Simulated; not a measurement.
## The energy per atom of KSe (P-62m)

A reference phase for chemical potentials: KSe (P-62m).

Program: an electronic-structure code. Level of theory: plane-wave PAW DFT, PBEsol; relaxation of a reference phase for chemical potentials; PAW set soft_1. Results are calculated unless marked as measured.

## (1) Starting point

It takes space group P-62m (No. 189, hexagonal). The conventional cell has a = 8.937 Å, b = 8.937 Å, c = 6.054 Å, α = 90.00°, β = 90.00°, γ = 120.00°. K has 6 Se at 3.36 to 3.43 Å nearest. K has 6 Se at 3.29 to 3.36 Å nearest. Nearest to Se lie 1 Se at 2.41 Å and 6 K at 3.36 Å. Nearest to Se lie 1 Se at 2.42 Å and 6 K at 3.29 to 3.43 Å. Farther neighbours and most contacts between anions are not listed.

## (2) Reference phase

Lattice and positions are set free, within the symmetry that the program keeps.

Contents of pbesol/input.yaml:

```yaml
crystal:
  lattice:
    - [8.9368697, 0.0, 0.0]
    - [-4.4684348, 7.7395562, 0.0]
    - [0.0, 0.0, 6.0542118]
  atoms:
    - { symbol: K, position: [0.6494711, 0.0, 0.0] }
    - { symbol: K, position: [0.3505289, 0.3505289, 0.0] }
    - { symbol: K, position: [0.0, 0.6494711, 0.0] }
    - { symbol: K, position: [0.31523726, 0.0, 0.5] }
    - { symbol: K, position: [0.68476274, 0.68476274, 0.5] }
    - { symbol: K, position: [0.0, 0.31523726, 0.5] }
    - { symbol: Se, position: [0.0, 0.0, 0.19896903] }
    - { symbol: Se, position: [0.0, 0.0, 0.80103097] }
    - { symbol: Se, position: [0.33333333, 0.66666667, 0.30002218] }
    - { symbol: Se, position: [0.33333333, 0.66666667, 0.69997782] }
    - { symbol: Se, position: [0.66666667, 0.33333333, 0.69997782] }
    - { symbol: Se, position: [0.66666667, 0.33333333, 0.30002218] }
basis:
  ecutwfc: 420
  xc_grid: 2
hamiltonian:
  xc: pbesol
  pseudopotentials: { kind: paw, paw: { folder: soft_1 }, xc_functional: pbe }
kpoints:
  mp_grid: { grid: [4, 4, 5] }
scf:
  occupations: { method: fermi_dirac, width: 0.01 }
  max_iter: 150
output:
  forces: true
  stress: true
relax:
  f_tol: 0.01
  max_steps: 60
  cell: {}
checkpoint:
  write: "../pbesol.run"
  compress: false
  write_wavefunctions: false
  write_every: 100000
```

Command:

```
$ dft run input.yaml --threads 8 --pin off --max-ram 15073MiB --backend cpu --events-out ev --progress --plain --runs-dir out
```

Numbers of over 12 decimals in the logs are rounded to 6 here.

What it wrote:

```text
[... repeated set-up lines and file paths are left out, and long positions are rounded to six places ...]
Engine: dft, aarch64-unknown-linux-gnu
Pseudopotentials: kind: paw
Pseudopotential: K, paw, valence charge 9, recommended cutoff 420 eV (normal), soft_1/K.paw
Pseudopotential: Se, paw, valence charge 16, recommended cutoff 420 eV (normal), soft_1/Se.paw
Functional definition: PBEsol
  exchange = pbesol_x
  correlation = pbesol_c
Crystal: 12 atoms, lattice volume = 418.754 Å³
Basis set: ecut = 420 eV, 8103 PW (Γ), exchange–correlation on 120×120×90 points (8 copies of the dense FFT grid, shifted against one another)
Bands: 90, of which v1, the nominal top of the filled ones, is band 75 counted from 1 (74 counted from 0)
Symmetry: 12 space group operations
Space group: P-62m (ITA 189), of the structure as read, at distance tolerance 7.5e-5 Å
k-points: 12 of 80 (time reversal used)
Non-local potential: K, projectors of the file, l = 0: 3, l = 1: 2, l = 2: 2
Non-local potential: Se, projectors of the file, l = 0: 2, l = 1: 2, l = 2: 3, l = 3: 1
PAW form: soft (Blöchl's): semilocal exchange-correlation on the pseudo side does not see the compensation charge
PAW frozen core: K, regenerated for the run's functional, and the local potential with it (the file was generated under x = pbe(κ = 0.804, μ = 0.219515), c = pbe(β = 0.066725))
PAW frozen core: Se, regenerated for the run's functional, and the local potential with it (the file was generated under x = pbe(κ = 0.804, μ = 0.219515), c = pbe(β = 0.066725))
PAW one-centre angular grid: K, 110 points (default); XC on 64 Gauss nodes
PAW one-centre angular grid: Se, 590 points (default); XC on 64 Gauss nodes
Initial density: superposition of atomic densities (chi_scale 0.1, normalization cell, long waves kept (reshape's long-wave potential 0.00 eV rms))
Initial wavefunctions: pseudopotential atomic-orbital guess
Functional: x = pbesol(κ = 0.804, μ = 0.123457), c = pbesol(β = 0.046)
SCF iter   1: F=—  HF=-41659.911532 eV  |F-HF|=—  |Δ(HF+E_count)|=         —  Δρ=4.88e-2  dr2=1.91e1  ethr=3.10e-3  ⟨swp⟩=7.8  Hψ=4713  notcnv=0  defer=23
preconditioner: auto → Resta (q_TF=auto, 2.299 Å⁻¹)  ε∞=3.9  [insulator: Δε(μ)=0.768 eV  Ē_g=6.342 eV  σ=0.010 eV  W_gap=1.00  n_scr=82 (ndim 8)  ℏωp=10.9 eV  f_vac=0.049  D(μ)=0.00/eV (n_scr^D=0)  ε∞_Penn≈3.9]
SCF iter   2: F=—  HF=-41653.795884 eV  |F-HF|=—  |Δ(HF+E_count)|=    6.12e0  Δρ=2.05e-2  dr2=3.14e0  ethr=3.10e-3  ⟨swp⟩=3.6  Hψ=1988  notcnv=0  defer=89
SCF iter   3: F=—  HF=-41652.520557 eV  |F-HF|=—  |Δ(HF+E_count)|=    1.28e0  Δρ=6.78e-3  dr2=2.71e-1  ethr=2.09e-3  ⟨swp⟩=3.7  Hψ=2144  notcnv=0  defer=89
SCF iter   4: F=—  HF=-41652.484059 eV  |F-HF|=—  |Δ(HF+E_count)|=   3.65e-2  Δρ=2.59e-3  dr2=5.06e-2  ethr=1.81e-4  ⟨swp⟩=3.4  Hψ=2170  notcnv=0  defer=81
SCF iter   5: F=—  HF=-41652.496895 eV  |F-HF|=—  |Δ(HF+E_count)|=   1.28e-2  Δρ=7.74e-4  dr2=4.92e-3  ethr=3.37e-5  ⟨swp⟩=3.2  Hψ=2059  notcnv=0  defer=81
SCF iter   6: F=—  HF=-41652.504552 eV  |F-HF|=—  |Δ(HF+E_count)|=   7.66e-3  Δρ=1.93e-4  dr2=3.09e-4  ethr=3.28e-6  ⟨swp⟩=3.5  Hψ=1661  notcnv=0  defer=81
SCF iter   7: F=—  HF=-41652.505513 eV  |F-HF|=—  |Δ(HF+E_count)|=   9.61e-4  Δρ=6.02e-5  dr2=3.07e-5  ethr=2.06e-7  ⟨swp⟩=2.9  Hψ=2058  notcnv=0  defer=81
SCF iter   8: F=—  HF=-41652.505683 eV  |F-HF|=—  |Δ(HF+E_count)|=   1.69e-4  Δρ=1.89e-5  dr2=1.94e-6  ethr=2.05e-8  ⟨swp⟩=2.0  Hψ=1647  notcnv=0  defer=81
SCF iter   9: F=—  HF=-41652.505688 eV  |F-HF|=—  |Δ(HF+E_count)|=   5.15e-6  Δρ=5.09e-6  dr2=1.07e-7  ethr=1.29e-9  ⟨swp⟩=2.0  Hψ=1899  notcnv=0  defer=81
SCF iter  10: F=-41652.505688 eV  HF=-41652.505688 eV  |F-HF|=2.12e-9  |Δ(HF+E_count)|=   1.02e-7  Δρ=1.43e-6  dr2=1.69e-8  ethr=6.67e-11  ⟨swp⟩=4.0  Hψ=3828  notcnv=0
SCF 1 converged in 10 iterations: F = -41652.505688 eV  dr2 = 1.69e-8
  greatest PAW one-centre occupation: 1.000 electrons in one spin orbital (limit 2), on the Se atom at site 10 (counted from 0), in its partial waves of l = 2
relax step   1: F+E_penalty+E_count = -41652.50568783 eV  Δ(F+E_penalty+E_count) = +0.000e0 eV  max|allowed force component| = 5.959e-2 eV/Å  Δτ_max = 0.0000 Å  P = -0.610 GPa  Ω = 418.754 Å³  (10 SCF iters, dr2 threshold 1.00e-7 eV, accepted)
[... the SCF cycles and remarks between the steps are left out from here to the last step ...]
relax step   2: F+E_penalty+E_count = -41652.54386385 eV  Δ(F+E_penalty+E_count) = -3.818e-2 eV  max|allowed force component| = 5.395e-2 eV/Å  Δτ_max = 0.0210 Å  P = -0.306 GPa  Ω = 409.088 Å³  energy of the carried Pulay correction = +2.684e-4 eV  (6 SCF iters, dr2 threshold 1.20e-6 eV, accepted)
relax step   3: F+E_penalty+E_count = -41652.56101900 eV  Δ(F+E_penalty+E_count) = -1.716e-2 eV  max|allowed force component| = 4.104e-2 eV/Å  Δτ_max = 0.0341 Å  P = +0.104 GPa  Ω = 397.157 Å³  energy of the carried Pulay correction = +6.085e-4 eV  (7 SCF iters, dr2 threshold 3.53e-7 eV, accepted)
relax step   4: F+E_penalty+E_count = -41652.56156913 eV  Δ(F+E_penalty+E_count) = -5.501e-4 eV  max|allowed force component| = 6.150e-3 eV/Å  Δτ_max = 0.0016 Å  P = -0.004 GPa  Ω = 398.841 Å³  energy of the carried Pulay correction = +5.599e-4 eV  (5 SCF iters, dr2 threshold 1.05e-7 eV, accepted)
Basis set: ecut = 420 eV, 7813 PW (Γ), exchange–correlation on 120×120×80 points (8 copies of the dense FFT grid, shifted against one another)
Initial wavefunctions: pseudopotential atomic-orbital guess (no wavefunctions were taken with the density)
iter 1 solved again at ethr=8.96e-9 eV; its pass at ethr=3.10e-3 eV (dr2=1.34e-5 eV) is discarded
SCF iter   1: F=—  HF=-41652.560894 eV  |F-HF|=—  |Δ(HF+E_count)|=         —  Δρ=2.63e-5  dr2=5.26e-7  ethr=8.96e-9  ⟨swp⟩=7.9  Hψ=8627  notcnv=0  defer=2
SCF iter   2: F=—  HF=-41652.560959 eV  |F-HF|=—  |Δ(HF+E_count)|=   6.49e-5  Δρ=1.45e-5  dr2=2.21e-7  ethr=3.51e-10  ⟨swp⟩=2.3  Hψ=2003  notcnv=0  defer=2
SCF iter   3: F=—  HF=-41652.560959 eV  |F-HF|=—  |Δ(HF+E_count)|=   1.72e-7  Δρ=3.78e-6  dr2=1.94e-8  ethr=1.47e-10  ⟨swp⟩=2.1  Hψ=1284  notcnv=0
SCF iter   4: F=—  HF=-41652.560959 eV  |F-HF|=—  |Δ(HF+E_count)|=   2.90e-8  Δρ=5.51e-7  dr2=2.32e-9  ethr=1.29e-11  ⟨swp⟩=2.0  Hψ=1973  notcnv=0
SCF iter   5: F=—  HF=-41652.560959 eV  |F-HF|=—  |Δ(HF+E_count)|=   8.58e-9  Δρ=1.87e-7  dr2=3.34e-10  ethr=1.55e-12  ⟨swp⟩=2.0  Hψ=1544  notcnv=0
SCF iter   6: F=-41652.560959 eV  HF=-41652.560959 eV  |F-HF|=0.00e0  |Δ(HF+E_count)|=   1.22e-9  Δρ=5.34e-8  dr2=1.42e-11  ethr=1.00e-12  ⟨swp⟩=4.0  Hψ=3447  notcnv=0
SCF 5 converged in 6 iterations: F = -41652.560959 eV  dr2 = 1.42e-11
relax step   5: F+E_penalty+E_count = -41652.56095939 eV  Δ(F+E_penalty+E_count) = +6.097e-4 eV  max|allowed force component| = 6.014e-3 eV/Å  Δτ_max = 0.0000 Å  P = -0.004 GPa  Ω = 398.841 Å³  stress off target by 3.13e-2 GPa  SCF on the basis re-selected at this cell (its energy is not comparable with the rows above)  (6 SCF iters)
basis re-selected at this cell: Δ(F+E_penalty+E_count) = +6.097e-4 eV, ΔP = +0.000 GPa vs the last step (what re-selecting the basis moved, of the pressure what is left beyond the Pulay correction that the steps carried, after the strain that the cell walked [...]
SCF converged after 6 iterations
Free energy (F): -41652.560959 eV
Harris-Foulkes:  -41652.560959 eV  (|F-HF|=0.00e0)
Internal energy: -41652.560959 eV  (E = F + TS)
E sigma→0 (E₀):  -41652.560959 eV
Fermi energy:    4.700918 eV
--- Per-component energies (eV) ---
  E_band       = -3196.268246
  E_kinetic    = 2195.908053
  E_local      = -22713.443432  (includes V_loc(G=0)·N_el)
  E_nonlocal   = -2033.122084
  E_hartree    = 11101.066044
  E_xc         = -1311.040871
  E_vxc        = -1528.622350  (∫ρ·V_xc dr)
  E_paw        = -17092.268164  (= ΣΔE_a)
  E_vpaw       = -1319.118204  (= ΣTr[D̂ρ^β])
  E_aug_tail   = -0.002241  (compensation charges beyond the density's cutoff)
  E_ewald      = -11806.356286
  E_core_change = 6.698023  (= ΣΔE_core)
  E_smearing   = -0.000000  (= −TS)
  E_closure    = -0.000000  (closes the sum)
  Σ components = -41652.560959   (vs F -41652.560959, Δ=0.00e0)
--- Forces (eV/Å), atoms counted from 1 ---
  atom   1  K     -0.00032383     0.00000000     0.00000000
  atom   2  K      0.00016191     0.00028044     0.00000000
  atom   3  K      0.00016191    -0.00028044     0.00000000
  atom   4  K     -0.00025165     0.00000000     0.00000000
  atom   5  K      0.00012582     0.00021793     0.00000000
  atom   6  K      0.00012582    -0.00021793     0.00000000
  atom   7  Se    -0.00000000    -0.00000000    -0.00601384
  atom   8  Se    -0.00000000    -0.00000000     0.00601384
  atom   9  Se    -0.00000000     0.00000000     0.00573370
  atom  10  Se    -0.00000000     0.00000000    -0.00573370
  atom  11  Se     0.00000000     0.00000000    -0.00573370
  atom  12  Se     0.00000000     0.00000000     0.00573370
  max |Σ_I F_I| component: 1.73e-18 eV/Å
--- Stress (GPa, compression-positive) ---
        0.009466      -0.000000       0.000000
        0.000000       0.009466       0.000000
        0.000000       0.000000      -0.031266
  P = ⅓ Tr σ = -0.0041 GPa (-0.041 kbar)
--- Relaxed structure (4 steps of the walk, 4 accepted, 1 SCFs on fresh bases) ---
  F+E_penalty+E_count = -41652.56095939 eV   max|allowed force component| = 6.014e-3 eV/Å   (the final SCF, on the basis selected at the relaxed cell)
  cell:  # Å, volume = 398.8405 Å³
    - [8.895837, -2.8734971074043676e-8, 0.0]
    - [-4.447918, 7.704021, 0.0]
    - [0.0, 0.0, 5.819626]
  atoms:
    - { symbol: K, position: [0.652936, 0, 0.0] }
    - { symbol: K, position: [0.347064, 0.347064, 0.0] }
    - { symbol: K, position: [-1.1102230246251565e-16, 0.652936, 0.0] }
    - { symbol: K, position: [0.318988, 0, 0.500000] }
    - { symbol: K, position: [0.681012, 0.681012, 0.500000] }
    - { symbol: K, position: [-2.7755575615628914e-17, 0.318988, 0.500000] }
    - { symbol: Se, position: [0, 0, 0.207822] }
    - { symbol: Se, position: [0, 0, 0.792178] }
    - { symbol: Se, position: [0.333333, 0.666667, 0.291126] }
    - { symbol: Se, position: [0.333333, 0.666667, 0.708874] }
    - { symbol: Se, position: [0.666667, 0.333333, 0.708874] }
    - { symbol: Se, position: [0.666667, 0.333333, 0.291126] }
```

Wall time 23 s (8 threads of Arm Neoverse V2, shared host); peak memory 1.6 GiB.

Relaxation path:

```csv
step,energy less that of the first step (eV),largest force component (eV/Å),pressure (GPa),volume (Å³)
1,0.0000,0.0596,-0.61,418.75
2,-0.0382,0.0539,-0.31,409.09
3,-0.0553,0.0410,0.10,397.16
4,-0.0559,0.0062,0.00,398.84
5*,-0.0553,0.0060,0.00,398.84
```

Relaxation steps marked * repeat the geometry before them on a plane-wave basis chosen anew for their cell, so energy and pressure can jump there.

The run keeps the 12 symmetry operations that it works with, so distortions that break them were not tested.

```csv
"conventional cell, symmetrised",before,after,change
a (Å),8.937,8.896,-0.5 %
b (Å),8.937,8.896,-0.5 %
c (Å),6.054,5.820,-3.9 %
volume (Å³/atom),34.90,33.24,-4.8 %
```

The atoms that moved most (Å, as changes of fractional coordinates times the final cell):

```csv
atom,dx,dy,dz,length
Se12,0.000,0.000,-0.052,0.052
Se9,0.000,0.000,-0.052,0.052
Se11,0.000,0.000,0.052,0.052
Se10,0.000,0.000,0.052,0.052
Se7,0.000,0.000,0.052,0.052
Se8,0.000,0.000,-0.052,0.052
K6,-0.017,0.029,0.000,0.033
K5,-0.017,-0.029,0.000,0.033
```

Final coordinates:

```xyz
12
Lattice="8.8958 0.0000 0.0000 -4.4479 7.7040 0.0000 0.0000 0.0000 5.8196" Properties=species:S:1:pos:R:3 pbc="T T T"
K     5.8084    0.0000    0.0000
K     1.5437    2.6738    0.0000
K    -2.9042    5.0302    0.0000
K     2.8377    0.0000    2.9098
K     3.0291    5.2465    2.9098
K    -1.4188    2.4575    2.9098
Se    0.0000    0.0000    1.2094
Se    0.0000    0.0000    4.6102
Se    0.0000    5.1360    1.6942
Se    0.0000    5.1360    4.1254
Se    4.4479    2.5680    4.1254
Se    4.4479    2.5680    1.6942
```

This step gave:

```yaml
energy_per_atom_on_the_program_s_zero: -3471.0467 eV
```

The relaxation ends with a largest force component of 0.0060 eV/Å and a pressure of 0.00 GPa.

## (3) Summary of results

* formation energy from K (bcc) and Se (trigonal (grey) selenium): -0.923 eV/atom
* volume per atom, start and end: 34.90 and 33.24 Å³
* cell vectors at the end, lengths: 8.896, 8.896, 5.820 Å

In words: The cell shrank by 4.8 % in volume. First to last step the energy falls by 0.055 eV, across changes of basis; the largest move, 0.05 Å, is that of Se9 and 5 other atoms alike. The energy per atom is on the program's own zero and has a meaning only in differences between runs alike.

[Logs are printed without paths, hosts, clocks, repeated set-up lines and the standing remarks that a program may print on its own settings, such as how far it seeks lower states.]

[Elemental Th, Pa, Ac and Ra were run at their measured lattice, without relaxation.]

[Hosts, paths, dates, database ids (printed as entryN), source tags and the programs' standing remarks are cut or masked in the printed files.]
